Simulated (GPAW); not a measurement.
Two runs for the N K edge of atom 4 in Ca2NF (R-3m). Run A: GPAW, LDA, full core hole (charged cell), 16-atom cell with 7.1 Å between holes, 4×4×4 k points, dipole transitions, Gaussian full width 0.9 eV up to 4 eV, rising linearly to 3.5 eV at 25 eV. Run B differs in one choice.

Energy from the lowest empty level; intensity scaled to a mean of 1 over the first 20 eV:

```
E (eV)     A     B
  -2.0  0.00  0.00
  -1.5  0.00  0.00
  -1.0  0.00  0.00
  -0.5  0.00  0.00
   0.0  0.01  0.02
   0.5  0.09  0.12
   1.0  0.28  0.38
   1.5  0.56  0.78
   2.0  1.08  1.50
   2.5  1.63  2.37
   3.0  2.03  2.17
   3.5  2.33  1.77
   4.0  2.32  1.68
   4.5  1.93  1.83
   5.0  2.06  2.53
   5.5  2.48  2.73
   6.0  2.13  1.75
   6.5  1.31  1.01
   7.0  0.82  0.80
   7.5  0.70  0.82
   8.0  0.71  0.95
   8.5  0.82  1.04
   9.0  1.00  1.00
   9.5  1.17  0.90
  10.0  1.14  0.83
  10.5  0.98  0.82
  11.0  0.84  0.84
  11.5  0.79  0.89
  12.0  0.83  0.96
  12.5  0.89  1.00
  13.0  0.90  0.94
  13.5  0.83  0.78
  14.0  0.72  0.62
  14.5  0.61  0.52
  15.0  0.54  0.47
  15.5  0.51  0.45
  16.0  0.49  0.43
  16.5  0.46  0.41
  17.0  0.45  0.41
  17.5  0.46  0.43
  18.0  0.50  0.48
  18.5  0.57  0.55
  19.0  0.67  0.66
  19.5  0.79  0.80
  20.0  0.92  0.97
  20.5  1.07  1.16
  21.0  1.20  1.34
  21.5  1.30  1.47
  22.0  1.35  1.52
  22.5  1.35  1.47
  23.0  1.31  1.35
  23.5  1.22  1.17
  24.0  1.09  0.97
  24.5  0.95  0.79
  25.0  0.80  0.65
  25.5  0.67  0.55
  26.0  0.59  0.50
  26.5  0.54  0.49
  27.0  0.55  0.52
  27.5  0.58  0.56
  28.0  0.63  0.63
```

Q: What was changed?
a) the volume of the cell
b) the plane-wave cutoff
c) the size of the supercell
d) the broadening

(c): run B changes the supercell atoms from 16 to 4, and the k mesh follows the cell. Against the first run the r.m.s. difference is 19 %. The highest intensity below 16 eV goes from 5.6 eV (2.49) to 5.3 eV (2.82). Other settings could leave a like mark; this is the one that was changed.

Wall times of the underlying runs (GPAW, LDA, Ca2NF, cutoff 500 eV), all on 4 MPI ranks of Arm Neoverse V2, shared host:

| run | atoms | k-mesh | spectrum's k-mesh | empty bands | core hole | wall time |
| --- | --- | --- | --- | --- | --- | --- |
| SCF | 4 | 8×8×8 | – | – | – | 35 s |
| core-level spectrum | 16 | 3×3×3 | 4×4×4 | 153 | FCH | 4.8 min |
| core-level spectrum (altered settings) | 4 | 6×6×6 | 8×8×8 | 41 | FCH | 73 s |

[Banner, clock and machine lines of the logs are left out without a mark of their own.]

[Logs are printed without paths, hosts, clocks, repeated set-up lines and the standing remarks that a program may print on its own settings, such as how far it seeks lower states.]

[Hosts, paths, dates, database ids (printed as entryN), source tags and the programs' standing remarks are cut or masked in the printed files.]

[Lists of maxima count a maximum above −3 eV only where it reaches 4 % of the highest in the window and stands out from its surroundings by 2 % of it (1.5 % where it reaches 55 %); shoulders and weaker maxima are passed over, and of the rest the first, up to two pre-edge ones and the few strongest are named.]
